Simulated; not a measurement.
The crystal is SiO2 (Fddd).

The structure is orthorhombic, space group Fddd (No. 70). The conventional cell has a = 4.719 Å, b = 9.433 Å, c = 14.726 Å, α = 90.00°, β = 90.00°, γ = 90.00°. Nearest to Si lie 4 O at 1.60 to 1.62 Å. Nearest to O lie 2 Si at 1.60 Å. Nearest to O lie 2 Si at 1.62 Å. Farther neighbours and most contacts between anions are not listed.

```xyz
12
Lattice="0.0000 4.7163 7.3628 2.3596 0.0000 7.3628 2.3596 4.7163 0.0000" Properties=species:S:1:pos:R:3 pbc="T T T"
Si    3.5394    7.0744    8.2939
Si    2.3596    4.7163    4.6125
Si    2.3596    4.7163   10.1131
Si    3.5394    7.0744   13.7944
O     1.7697    5.8953    5.5221
O     1.7697    3.5372    9.2035
O     2.9495    5.8953    9.2035
O     2.9495    3.5372    5.5221
O     2.3596    1.7597    7.3628
O     2.3596    7.6728    7.3628
O     1.1798    4.1179    3.6814
O     1.1798    0.5984    3.6814
```

The cell and positions are those that the Materials Project relaxed with its own functionals (PBE, PBE+U or r2SCAN), kept fixed. At the settings of the band run the largest force is still 0.08 eV/Å.

Gaps computed with an electronic-structure code without a self-energy: LDA 5.53 eV, r2SCAN 6.40 eV, HSE06 7.59 eV and PBE0 8.35 eV. The mean ε∞ by LDA perturbation theory is 2.38.

Estimate the G0W0@LDA gap with 4×4×4 mesh, 898 empty bands, screening to 180 eV, PAW set soft_1 files.

About 8.73 eV: on its mesh the run moves the gap from 5.53 eV by +3.20 eV. Among the scalar-relativistic levels given, PBE0 is nearest (−0.38 eV). One-shot corrections scale roughly with one over ε∞, here 0.42. Bands and cutoff are finite, so the gap is not at the basis limit. The miss can reach some tenths of an eV and take either sign; the mesh is an error of its own.

Measured cost of this study's runs, whether or not they are used above (SiO2, 12 atoms), all on 1 × NVIDIA H100 80GB HBM3 (shared by up to 6 runs) with 3 threads of AMD EPYC 7R13 (Zen 3), shared host:

| run | level | k-mesh | cutoff | empty bands | screening cutoff | frequencies | wall time |
| --- | --- | --- | --- | --- | --- | --- | --- |
| SCF and bands | LDA | 6×6×6 | 420 eV | – | – | – | 18 s |
| G0W0 | LDA | 4×4×4 | 420 eV | 898 | 180 eV | contour deformation | 3.3 min |
| SCF and bands | HSE06 | 4×4×4 | 420 eV | – | – | – | 37 s |
| SCF and bands | r2SCAN | 6×6×6 | 500 eV | – | – | – | 15 s |
| dielectric response | LDA | 6×6×6 | 420 eV | – | – | – | 58 s |
| SCF and bands | PBE0 | 4×4×4 | 420 eV | – | – | – | 37 s |

[Paths, hosts, dates, memory and timing lines, banners, echoed tables and standing remarks are left out of the program output.]

[Logs are printed without paths, hosts, clocks, repeated set-up lines and the standing remarks that a program may print on its own settings, such as how far it seeks lower states.]

[Runs of the session that timed out or met a known fault of the program may be left out.]

[Cells called generated may have been cut or substituted from an entry of the Crystallography Open Database or the Materials Project.]

[Hosts, paths, dates, database ids (printed as entryN), source tags and the programs' standing remarks are cut or masked in the printed files.]
